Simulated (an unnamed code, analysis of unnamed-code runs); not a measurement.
# AlH3 (R-3c): H_i (6-fold void), q = 0

How does the lattice of AlH3 (R-3c) respond to H_i (6-fold void) at charge 0, and which states lie at the filling edge? The model is a cell of 64 host atoms with 1 H put in.

Calculated with the unnamed code; plane-wave PAW DFT, r2SCAN; relaxation and single points of a defect supercell.

### 1. Starting point

The cell holds 65 atoms: 16 Al and 49 H. Its edges and angles: a = 9.364 Å, b = 9.364 Å, c = 9.364 Å, α = 56.5°, β = 56.5°, γ = 56.5°. It derives from AlH3 (space group R-3c). Nearest the centre at fractional (0.091, 0.091, 0.091): H65 at 0.00 Å, H16 at 1.81 Å, H19 at 1.81 Å, H36 at 1.81 Å, H15 at 1.84 Å, H37 at 1.84 Å, H22 at 1.84 Å, Al2 at 2.13 Å.

Screening for the image-charge correction: ε∞ = (4.62, 4.62, 4.82), ε0 = (11.29, 11.29, 13.67), computed on the host (DFPT, PBEsol, on the r2SCAN cell), and a cell off the functional's own equilibrium shifts the ionic part.

The cell's shortest repeat is 8.9 Å.

Spin is on, and the cell's moment is fixed at 1 μB.

### 2. Geometry, r2SCAN

Each atom starts 0.05 Å or so off its site in a random direction: a symmetric start keeps its symmetry, and would miss off-centre moves and Jahn–Teller distortions. Forces are taken at the zone centre alone. The electron count is odd, so at least one spin is unpaired; this run locks the moment at 1 μB.

q0_M1.relax_smeared/input.yaml reads:

```yaml
crystal:
  lattice:
    - [4.43282735, 2.5592941, 7.84086127]
    - [-4.43282735, 2.5592941, 7.84086127]
    - [0.0, -5.11858809, 7.8408613]
  atoms:
    - { symbol: Al, position: [0.25, 0.25, 0.25] }
    - { symbol: Al, position: [0.0, 0.0, 0.0] }
    - { symbol: H, position: [0.18866411, 0.375, 0.06133589] }
    - { symbol: H, position: [0.375, 0.06133589, 0.18866411] }
    - { symbol: H, position: [0.43866411, 0.31133589, 0.125] }
    - { symbol: H, position: [0.125, 0.43866411, 0.31133589] }
    - { symbol: H, position: [0.31133589, 0.125, 0.43866411] }
    - { symbol: H, position: [0.06133589, 0.18866411, 0.375] }
    - { symbol: Al, position: [0.25, 0.25, 0.75] }
    - { symbol: Al, position: [0.0, 0.0, 0.5] }
    - { symbol: H, position: [0.18866411, 0.375, 0.56133589] }
    - { symbol: H, position: [0.375, 0.06133589, 0.68866411] }
    - { symbol: H, position: [0.43866411, 0.31133589, 0.625] }
    - { symbol: H, position: [0.125, 0.43866411, 0.81133589] }
    - { symbol: H, position: [0.31133589, 0.125, 0.93866411] }
    - { symbol: H, position: [0.06133589, 0.18866411, 0.875] }
    - { symbol: Al, position: [0.25, 0.75, 0.25] }
    - { symbol: Al, position: [0.0, 0.5, 0.0] }
    - { symbol: H, position: [0.18866411, 0.875, 0.06133589] }
    - { symbol: H, position: [0.375, 0.56133589, 0.18866411] }
    - { symbol: H, position: [0.43866411, 0.81133589, 0.125] }
    - { symbol: H, position: [0.125, 0.93866411, 0.31133589] }
    - { symbol: H, position: [0.31133589, 0.625, 0.43866411] }
    - { symbol: H, position: [0.06133589, 0.68866411, 0.375] }
    - { symbol: Al, position: [0.25, 0.75, 0.75] }
    - { symbol: Al, position: [0.0, 0.5, 0.5] }
    - { symbol: H, position: [0.18866411, 0.875, 0.56133589] }
    - { symbol: H, position: [0.375, 0.56133589, 0.68866411] }
    - { symbol: H, position: [0.43866411, 0.81133589, 0.625] }
    - { symbol: H, position: [0.125, 0.93866411, 0.81133589] }
    - { symbol: H, position: [0.31133589, 0.625, 0.93866411] }
    - { symbol: H, position: [0.06133589, 0.68866411, 0.875] }
    - { symbol: Al, position: [0.75, 0.25, 0.25] }
    - { symbol: Al, position: [0.5, 0.0, 0.0] }
    - { symbol: H, position: [0.68866411, 0.375, 0.06133589] }
    - { symbol: H, position: [0.875, 0.06133589, 0.18866411] }
    - { symbol: H, position: [0.93866411, 0.31133589, 0.125] }
    - { symbol: H, position: [0.625, 0.43866411, 0.31133589] }
    - { symbol: H, position: [0.81133589, 0.125, 0.43866411] }
    - { symbol: H, position: [0.56133589, 0.18866411, 0.375] }
    - { symbol: Al, position: [0.75, 0.25, 0.75] }
    - { symbol: Al, position: [0.5, 0.0, 0.5] }
    - { symbol: H, position: [0.68866411, 0.375, 0.56133589] }
    - { symbol: H, position: [0.875, 0.06133589, 0.68866411] }
    - { symbol: H, position: [0.93866411, 0.31133589, 0.625] }
    - { symbol: H, position: [0.625, 0.43866411, 0.81133589] }
    - { symbol: H, position: [0.81133589, 0.125, 0.93866411] }
    - { symbol: H, position: [0.56133589, 0.18866411, 0.875] }
    - { symbol: Al, position: [0.75, 0.75, 0.25] }
    - { symbol: Al, position: [0.5, 0.5, 0.0] }
    - { symbol: H, position: [0.68866411, 0.875, 0.06133589] }
    - { symbol: H, position: [0.875, 0.56133589, 0.18866411] }
    - { symbol: H, position: [0.93866411, 0.81133589, 0.125] }
    - { symbol: H, position: [0.625, 0.93866411, 0.31133589] }
    - { symbol: H, position: [0.81133589, 0.625, 0.43866411] }
    - { symbol: H, position: [0.56133589, 0.68866411, 0.375] }
    - { symbol: Al, position: [0.75, 0.75, 0.75] }
    - { symbol: Al, position: [0.5, 0.5, 0.5] }
    - { symbol: H, position: [0.68866411, 0.875, 0.56133589] }
    - { symbol: H, position: [0.875, 0.56133589, 0.68866411] }
    - { symbol: H, position: [0.93866411, 0.81133589, 0.625] }
    - { symbol: H, position: [0.625, 0.93866411, 0.81133589] }
    - { symbol: H, position: [0.81133589, 0.625, 0.93866411] }
    - { symbol: H, position: [0.56133589, 0.68866411, 0.875] }
    - { symbol: H, position: [0.090567, 0.090567, 0.090567] }
  host:
    repeats: [2, 2, 2]
    atoms:
      - { symbol: Al, position: [0.5, 0.5, 0.5] }
      - { symbol: Al, position: [0.0, 0.0, 0.0] }
      # ... 6 more atoms of the perfect host
basis:
  ecutwfc: 500
  xc_grid: 2
hamiltonian:
  xc: r2scan
kpoints:
  mp_grid: { grid: [1, 1, 1] }
magnetization:
  spin_polarized: true
  initial_magnetization: 1
  spin_locking: { lock_magnetization: hard }
scf:
  occupations: { method: fermi_dirac, width: 0.01 }
  max_iter: 60
output:
  forces: true
  charged_corrections:
    epsilon: [4.62, 4.62, 4.82]
    static_epsilon: [11.29, 11.29, 13.67]
    defect_position: [0.090567, 0.090567, 0.090567]
relax:
  f_tol: 0.01
  max_steps: 80
  random_displacement: { amplitude: 0.05, seed: 4515 }
checkpoint:
  write: "../q0_M1.relax_smeared.run"
  compress: false
  write_wavefunctions: true
  write_every: 100000
```

Started as:

```console
$ dft run input.yaml --threads 4 --pin off --max-ram 7536MiB --backend cpu --events-out ev --progress --plain --runs-dir out
```

Numbers of over 12 decimals in the logs are rounded to 6 here.

Output:

```text
[... repeated set-up lines and file paths are left out, and long positions are rounded to six places ...]
Warning: This run holds its total moment fixed (magnetization.spin_locking.lock_magnetization: hard) and mixes its density by anderson or broyden (scf.mixing.algorithm, typed or taken by auto). [...]
Engine: dft, aarch64-unknown-linux-gnu
Pseudopotentials: kind: paw
Pseudopotential: Al, paw, valence charge 3, recommended cutoff 500 eV (meta_gga), Al.paw
Pseudopotential: H, paw, valence charge 1, recommended cutoff 500 eV (meta_gga), H.paw
Functional definition: r2SCAN
  parameter k0 = 0.174
  parameter k1 = 0.065
  parameter a1 = 4.9479
  exchange = r2scan_x(k0 = k0, k1 = k1, a1 = a1)
  correlation = r2scan_c
Crystal: 65 atoms, lattice volume = 533.723 Å³
Basis set: ecut = 500 eV, 13541 PW (Γ), exchange–correlation on 144×144×144 points (8 copies of the dense FFT grid, shifted against one another)
Bands: 114, of which v1, the nominal top of the filled ones, is band 49 counted from 1 (48 counted from 0)
Symmetry: 1 space group operations
k-points: 1
Non-local potential: Al, projectors of the file, l = 0: 2, l = 1: 2, l = 2: 1
Non-local potential: H, projectors of the file, l = 0: 2, l = 1: 1
PAW form: soft (Blöchl's): semilocal exchange-correlation on the pseudo side does not see the compensation charge
PAW frozen core: Al, regenerated for the run's functional (the file was generated under x = pbe(κ = 0.804, μ = 0.219515), c = pbe(β = 0.066725))
PAW one-centre angular grid: Al, 302 points (default); XC on 160 Gauss nodes
PAW one-centre angular grid: H, 302 points (default); XC on 160 Gauss nodes
Initial density: superposition of atomic densities (chi_scale 0.1, normalization cell, long waves kept (reshape's long-wave potential 0.02 eV rms))
Starting moments: Σ|m| = 1 μB on 65 of 65 sites
Initial wavefunctions: pseudopotential atomic-orbital guess
Functional: x = r2scan, c = r2scan; τ floored in thin density (d = 2e-4 eV/Å³)
SCF iter   1: F=—  HF=-9431.275606 eV  |F-HF|=—  |Δ(HF+E_count)|=         —  Δρ=4.64e-2 (↑4.58e-2 ↓4.64e-2)  dr2=3.35e1  dr2_τ=9.17e-2  dr2_m=1.56e-1  M=1.000 μB ∫|m|=1.023 μB  β_m=1.20  ethr=3.10e-3  ⟨swp⟩=6.0  Hψ=1148  notcnv=0  defer=65
preconditioner: auto → Resta (q_TF=auto, 2.053 Å⁻¹)  ε∞=2.6  [insulator: Δε(μ)=0.730 eV  Ē_g=12.613 eV  σ=0.010 eV  W_gap=1.00  n_scr=70 (ndim 8)  ℏωp=15.8 eV  f_vac=0.000  D(μ)=0.00/eV (n_scr^D=0)  ε∞_Penn≈2.6]
spin=Collinear: Resta preconditioning applied to the charge; magnetization (m = ρ↑ − ρ↓) channel mixes plain (no charge-response kernel on spin).
SCF iter   2: F=—  HF=-9429.457932 eV  |F-HF|=—  |Δ(HF+E_count)|=    1.82e0  Δρ=3.29e-2 (↑3.27e-2 ↓3.29e-2)  dr2=1.76e1  dr2_τ=8.96e-2  dr2_m=9.73e-3  M=1.000 μB ∫|m|=1.150 μB  β_m=1.20  ethr=3.10e-3  ⟨swp⟩=2.5  Hψ=375  notcnv=0  defer=116  κ⁻¹=1.0e0(r=1)
SCF iter   3: F=—  HF=-9427.431503 eV  |F-HF|=—  |Δ(HF+E_count)|=    2.03e0  Δρ=4.83e-3 (↑4.30e-3 ↓4.83e-3)  dr2=1.31e-1  dr2_τ=2.29e0  dr2_m=2.98e-2  M=1.000 μB ∫|m|=1.302 μB  β_m=1.20  ethr=3.10e-3  ⟨swp⟩=2.5  Hψ=307  notcnv=0  defer=116  κ⁻¹=4.0e-3(r=2)
SCF iter   4: F=—  HF=-9427.523647 eV  |F-HF|=—  |Δ(HF+E_count)|=   9.21e-2  Δρ=3.10e-3 (↑2.83e-3 ↓3.10e-3)  dr2=8.20e-2  dr2_τ=2.49e-3  dr2_m=1.84e-3  M=1.000 μB ∫|m|=1.194 μB  β_m=1.20  ethr=1.35e-4  ⟨swp⟩=3.0  Hψ=377  notcnv=0  defer=117  κ⁻¹=2.1e-3(r=3)
SCF iter   5: F=—  HF=-9427.614943 eV  |F-HF|=—  |Δ(HF+E_count)|=   9.13e-2  Δρ=1.91e-3 (↑1.91e-3 ↓1.82e-3)  dr2=3.39e-2  dr2_τ=1.02e-3  dr2_m=4.91e-5  M=1.000 μB ∫|m|=1.167 μB  β_m=1.20  ethr=8.46e-5  ⟨swp⟩=3.5  Hψ=224  notcnv=0  defer=117  κ⁻¹=6.4e-4(r=4)
SCF iter   6: F=—  HF=-9427.642998 eV  |F-HF|=—  |Δ(HF+E_count)|=   2.81e-2  Δρ=4.91e-4 (↑4.91e-4 ↓4.86e-4)  dr2=2.52e-3  dr2_τ=5.86e-5  dr2_m=1.65e-4  M=1.000 μB ∫|m|=1.164 μB  β_m=1.20  ethr=3.50e-5  ⟨swp⟩=2.5  Hψ=221  notcnv=0  defer=117  κ⁻¹=1.4e-4(r=5)
SCF iter   7: F=—  HF=-9427.644866 eV  |F-HF|=—  |Δ(HF+E_count)|=   1.87e-3  Δρ=1.43e-4 (↑1.43e-4 ↓1.08e-4)  dr2=3.44e-4  dr2_τ=2.59e-6  dr2_m=8.56e-6  M=1.000 μB ∫|m|=1.165 μB  β_m=1.20  ethr=2.60e-6  ⟨swp⟩=3.0  Hψ=223  notcnv=0  defer=117  κ⁻¹=1.2e-5(r=6)
SCF iter   8: F=—  HF=-9427.645087 eV  |F-HF|=—  |Δ(HF+E_count)|=   2.21e-4  Δρ=8.98e-5 (↑7.07e-5 ↓8.98e-5)  dr2=1.21e-4  dr2_τ=1.01e-6  dr2_m=2.02e-6  M=1.000 μB ∫|m|=1.163 μB  β_m=1.20  ethr=3.54e-7  ⟨swp⟩=2.0  Hψ=267  notcnv=0  defer=117  κ⁻¹=3.5e-6(r=7)
SCF iter   9: F=—  HF=-9427.645185 eV  |F-HF|=—  |Δ(HF+E_count)|=   9.77e-5  Δρ=3.03e-5 (↑3.03e-5 ↓2.93e-5)  dr2=1.20e-5  dr2_τ=1.65e-7  dr2_m=4.46e-7  M=1.000 μB ∫|m|=1.163 μB  β_m=1.20  ethr=1.25e-7  ⟨swp⟩=2.0  Hψ=198  notcnv=0  defer=117  κ⁻¹=1.9e-7(r=8)
SCF iter  10: F=—  HF=-9427.645193 eV  |F-HF|=—  |Δ(HF+E_count)|=   8.49e-6  Δρ=1.73e-5 (↑1.55e-5 ↓1.73e-5)  dr2=3.50e-6  dr2_τ=4.93e-8  dr2_m=2.18e-7  M=1.000 μB ∫|m|=1.163 μB  β_m=1.20  ethr=2.58e-9  ⟨swp⟩=4.0  Hψ=474  notcnv=0  κ⁻¹=1.4e-7(r=8)
SCF iter  11: F=—  HF=-9427.645193 eV  |F-HF|=—  |Δ(HF+E_count)|=   7.88e-8  Δρ=5.66e-6 (↑5.66e-6 ↓4.96e-6)  dr2=2.70e-7  dr2_τ=5.03e-9  dr2_m=3.75e-8  M=1.000 μB ∫|m|=1.164 μB  β_m=1.20  ethr=2.58e-9  ⟨swp⟩=3.5  Hψ=431  notcnv=0  κ⁻¹=1.1e-6(r=8)
SCF iter  12: F=-9427.645193 eV  HF=-9427.645193 eV  |F-HF|=2.91e-9  |Δ(HF+E_count)|=   1.04e-7  Δρ=1.89e-6 (↑1.60e-6 ↓1.89e-6)  dr2=3.35e-8  dr2_τ=5.72e-10  dr2_m=3.57e-9  M=1.000 μB ∫|m|=1.163 μB  ethr=2.78e-10  ⟨swp⟩=3.0  Hψ=428  notcnv=0
SCF 1 converged in 12 iterations: F = -9427.645193 eV  dr2 = 3.35e-8
  greatest PAW one-centre occupation: 0.433 electrons in one spin orbital (limit 2), on the H atom at site 64 (counted from 0), in its partial waves of l = 0
relax step   1: F+E_penalty+E_count = -9427.64519330 eV  Δ(F+E_penalty+E_count) = +0.000e0 eV  max|allowed force component| = 1.056e0 eV/Å  Δτ_max = 0.0000 Å  (12 SCF iters, dr2 threshold 2.50e-6 eV, accepted)
[... the SCF cycles and remarks between the steps are left out from here to the last step ...]
relax step   2: F+E_penalty+E_count = -9428.27144620 eV  Δ(F+E_penalty+E_count) = -6.263e-1 eV  max|allowed force component| = 3.436e-1 eV/Å  Δτ_max = 0.1967 Å  (7 SCF iters, dr2 threshold 6.97e-5 eV, accepted)
relax step   3: F+E_penalty+E_count = -9428.41013569 eV  Δ(F+E_penalty+E_count) = -1.387e-1 eV  max|allowed force component| = 2.071e-1 eV/Å  Δτ_max = 0.1955 Å  (7 SCF iters, dr2 threshold 7.38e-6 eV, accepted)
relax step   4: F+E_penalty+E_count = -9428.45795551 eV  Δ(F+E_penalty+E_count) = -4.782e-2 eV  max|allowed force component| = 9.752e-2 eV/Å  Δτ_max = 0.2000 Å  (7 SCF iters, dr2 threshold 4.54e-6 eV, accepted)
[...]
relax step  13: F+E_penalty+E_count = -9429.07351346 eV  Δ(F+E_penalty+E_count) = -9.286e-2 eV  max|allowed force component| = 2.124e0 eV/Å  Δτ_max = 0.1460 Å  (7 SCF iters, dr2 threshold 1.00e-4 eV, accepted)
relax step  14: F+E_penalty+E_count = -9429.05260380 eV  Δ(F+E_penalty+E_count) = +2.091e-2 eV  max|allowed force component| = 1.796e0 eV/Å  Δτ_max = 0.1948 Å  (6 SCF iters, dr2 threshold 1.00e-4 eV, rejected (line search))
relax step  15: F+E_penalty+E_count = -9429.18212937 eV  Δ(F+E_penalty+E_count) = -1.086e-1 eV  max|allowed force component| = 1.471e-1 eV/Å  Δτ_max = 0.0947 Å  (11 SCF iters, accepted)
relax step  16: F+E_penalty+E_count = -9429.21159166 eV  Δ(F+E_penalty+E_count) = -2.946e-2 eV  max|allowed force component| = 1.803e-1 eV/Å  Δτ_max = 0.0975 Å  (8 SCF iters, dr2 threshold 1.35e-6 eV, accepted)
relax step  17: F+E_penalty+E_count = -9429.24129161 eV  Δ(F+E_penalty+E_count) = -2.970e-2 eV  max|allowed force component| = 9.170e-1 eV/Å  Δτ_max = 0.1468 Å  (8 SCF iters, dr2 threshold 2.03e-6 eV, accepted)
relax step  18: F+E_penalty+E_count = -9429.31756047 eV  Δ(F+E_penalty+E_count) = -7.627e-2 eV  max|allowed force component| = 2.596e-1 eV/Å  Δτ_max = 0.2000 Å  (6 SCF iters, dr2 threshold 1.00e-4 eV, accepted)
relax step  19: F+E_penalty+E_count = -9429.34022154 eV  Δ(F+E_penalty+E_count) = -2.266e-2 eV  max|allowed force component| = 3.554e-1 eV/Å  Δτ_max = 0.2000 Å  (8 SCF iters, dr2 threshold 5.40e-6 eV, accepted)
relax step  20: F+E_penalty+E_count = -9429.38115696 eV  Δ(F+E_penalty+E_count) = -4.094e-2 eV  max|allowed force component| = 2.398e-1 eV/Å  Δτ_max = 0.1866 Å  (8 SCF iters, dr2 threshold 1.01e-5 eV, accepted)
relax step  21: F+E_penalty+E_count = -9429.38393884 eV  Δ(F+E_penalty+E_count) = -2.782e-3 eV  max|allowed force component| = 5.561e-2 eV/Å  Δτ_max = 0.0244 Å  (6 SCF iters, dr2 threshold 2.62e-5 eV, accepted)
relax step  22: F+E_penalty+E_count = -9429.38542792 eV  Δ(F+E_penalty+E_count) = -1.489e-3 eV  max|allowed force component| = 5.724e-3 eV/Å  Δτ_max = 0.0121 Å  (8 SCF iters, dr2 threshold 1.93e-7 eV, accepted)
iter 1 solved again at ethr=3.31e-12 eV; its pass at ethr=3.10e-3 eV (dr2=3.21e-9 eV) is discarded
SCF iter   1: F=—  HF=-9429.385428 eV  |F-HF|=—  |Δ(HF+E_count)|=         —  Δρ=4.74e-7 (↑4.58e-7 ↓4.74e-7)  dr2=3.21e-9  dr2_τ=2.95e-11  dr2_m=1.46e-11  M=1.000 μB ∫|m|=1.220 μB  β_m=1.20  ethr=3.31e-12  ⟨swp⟩=1.0  Hψ=640  notcnv=0  defer=118
SCF iter   2: F=-9429.385428 eV  HF=-9429.385428 eV  |F-HF|=1.43e-9  |Δ(HF+E_count)|=   1.19e-9  Δρ=3.42e-7 (↑3.39e-7 ↓3.42e-7)  dr2=1.69e-9  dr2_τ=1.51e-11  dr2_m=7.56e-13  M=1.000 μB ∫|m|=1.220 μB  ethr=3.30e-12  ⟨swp⟩=2.0  Hψ=333  notcnv=0
SCF 23 converged in 2 iterations: F = -9429.385428 eV  dr2 = 1.69e-9
relax step  23: F+E_penalty+E_count = -9429.38542792 eV  Δ(F+E_penalty+E_count) = -3.511e-10 eV  max|allowed force component| = 5.725e-3 eV/Å  Δτ_max = 0.0000 Å  (2 SCF iters, accepted)
NSCF: frozen V_eff on 1 k-points
the band table was solved once a step of the walk had ended and its energy, with any forces and stress, was formed, with the checks that follow a solve (1400 applications of the Hamiltonian). They found nothing against the state; [...]
iter 1 solved again at ethr=1.75e-12 eV; its pass at ethr=3.10e-3 eV (dr2=1.69e-9 eV) is discarded
SCF iter   1: F=—  HF=-9429.385428 eV  |F-HF|=—  |Δ(HF+E_count)|=         —  Δρ=3.42e-7 (↑3.39e-7 ↓3.42e-7)  dr2=1.69e-9  dr2_τ=1.51e-11  dr2_m=8.30e-13  M=1.000 μB ∫|m|=1.220 μB  β_m=1.20  ethr=1.75e-12  ⟨swp⟩=1.0  Hψ=640  notcnv=0
SCF iter   2: F=-9429.385428 eV  HF=-9429.385428 eV  |F-HF|=8.22e-10  |Δ(HF+E_count)|=  6.98e-10  Δρ=2.49e-7 (↑2.49e-7 ↓2.49e-7)  dr2=9.17e-10  dr2_τ=7.97e-12  dr2_m=2.07e-14  M=1.000 μB ∫|m|=1.220 μB  ethr=1.74e-12  ⟨swp⟩=2.0  Hψ=240  notcnv=0
SCF 24 converged in 2 iterations: F = -9429.385428 eV  dr2 = 9.17e-10
NSCF: frozen V_eff on 1 k-points
the band table was solved once a step of the walk had ended and its energy, with any forces and stress, was formed, with the checks that follow a solve (906 applications of the Hamiltonian). They found nothing against the state; [...]
SCF converged after 2 iterations
Stability not checked: this state was not tested for a lower state beside it, because the mixer in use, unlike msr1, does not test its closes by its own steps (another_mixer; see scf.mixing.algorithm and scf.lower_state_search)
Magnetization: 1.0000 μB (49.0000 up, 48.0000 down)
Absolute magnetization: 1.2206 μB (∫|ρ↑−ρ↓|, with the PAW one-centre terms)
Spin contamination: 0.0015 ħ² per cell (⟨S²⟩ above its minimum at these occupations)
Per-site moments (μB) at R_I (Å): [(0.014497, 0.704409), (0.014502, 0.704397), (0.000359995, 0.702655), [... 62 left out ...]
Free energy (F): -9429.385428 eV
Harris-Foulkes:  -9429.385428 eV  (|F-HF|=8.22e-10)
Internal energy: -9429.385428 eV  (E = F + TS)
E sigma→0 (E₀):  -9429.385428 eV
Fermi energy:    3.922031 (↑ 4.542423, ↓ 2.485262) eV
--- Per-component energies (eV) ---
  E_band       = -224.451223
  E_kinetic    = 1095.085470
  E_local      = -751.849357  (includes V_loc(G=0)·N_el)
  E_nonlocal   = 222.347868
  E_hartree    = 196.228994
  E_xc         = -1051.163556
  E_vxc        = -1139.508403  (∫ρ·V_xc dr)
  E_paw        = -7596.725491  (= ΣΔE_a)
  E_vpaw       = -90.020241  (= ΣTr[D̂ρ^β])
  E_aug_tail   = -0.023331  (compensation charges beyond the density's cutoff)
  E_vtau       = 47.058757  (kinetic-family band-sum trace: ∫τ·v_τ [+ j·A + Jᵃ·Aᵃ] dr)
  E_ewald      = -1542.324296
  E_core_change = -0.961729  (= ΣΔE_core)
  E_smearing   = -0.000000  (= −TS)
  E_closure    = 0.000000  (closes the sum)
  Σ components = -9429.385428   (vs F -9429.385428, Δ=0.00e0)
--- Forces (eV/Å), atoms counted from 1 ---
  atom   1  Al     0.00018268    -0.00248467    -0.00114009
  atom   2  Al     0.00111336     0.00215182     0.00095854
  [... 6 atoms left out ...]
  atom   9  Al     0.00215603    -0.00107692    -0.00257951
  [... 5 atoms left out ...]
  atom  15  H      0.00075575     0.00243743    -0.00105967
  atom  16  H     -0.00496236    -0.00266744     0.00153891
  [... 2 atoms left out ...]
  atom  19  H     -0.00159739     0.00000296    -0.00184963
  [... 2 atoms left out ...]
  atom  22  H      0.00158239    -0.00221603     0.00060341
  [... 10 atoms left out ...]
  atom  33  Al    -0.00493866     0.00111486     0.00100488
  [... 2 atoms left out ...]
  atom  36  H     -0.00038969    -0.00001729     0.00254335
  atom  37  H      0.00241050    -0.00396322    -0.00060071
  [... 27 atoms left out ...]
  atom  65  H      0.00257668     0.00384534     0.00028506
  max |Σ_I F_I| component: 8.44e-4 eV/Å
--- Band table (eV) ---
  k-point 0 ↑: bands = ["-8.2678", "-6.9514", "-6.0125", "-5.7454", [... 106 left out ...] "13.2036", "13.5550", "13.6998", "13.8394"]
  k-point 0 ↓: bands = ["-8.1953", "-6.8902", "-5.9515", "-5.6784", [... 106 left out ...] "13.2369", "13.5855", "13.7227", "13.9116"]
--- Relaxed structure (23 steps of the walk, 21 accepted, 0 SCFs on fresh bases) ---
  F+E_penalty+E_count = -9429.38542792 eV   max|allowed force component| = 5.725e-3 eV/Å
  atoms:
    - { symbol: Al, position: [0.252118, 0.248343, 0.249172] }
    - { symbol: Al, position: [0.001229, -0.002540, -0.001908] }
    [... 6 atoms left out ...]
    - { symbol: Al, position: [0.253729, 0.246158, 0.747754] }
    [... 5 atoms left out ...]
    - { symbol: H, position: [0.309886, 0.125121, 0.939592] }
    - { symbol: H, position: [0.056259, 0.192327, 0.881710] }
    [... 2 atoms left out ...]
    - { symbol: H, position: [0.190903, 0.874894, 0.058277] }
    [... 2 atoms left out ...]
    - { symbol: H, position: [0.124426, 0.939679, 0.307702] }
    [... 10 atoms left out ...]
    - { symbol: Al, position: [0.717466, 0.235142, 0.272495] }
    [... 2 atoms left out ...]
    - { symbol: H, position: [0.867872, 0.058173, 0.193694] }
    - { symbol: H, position: [0.981643, 0.266382, 0.083484] }
    [... 27 atoms left out ...]
    - { symbol: H, position: [-0.016819, 0.267934, 0.163867] }
```

Elapsed: 6.1 min, on 4 threads of Arm Neoverse N1, shared host; peak memory 1.1 GiB.

(Continued in part 2 of 2.)

[Logs are printed without paths, hosts, clocks, repeated set-up lines and the standing remarks that a program may print on its own settings, such as how far it seeks lower states.]

[Hosts, paths, dates, database ids (printed as entryN), source tags and the programs' standing remarks are cut or masked in the printed files.]

[A defect's name tells the site on which it was built; relaxed atoms can leave that site.]

[For some hosts the program warned that the k-mesh of the response run may be too coarse for force constants and the static dielectric constant; such warnings are not shown here.]
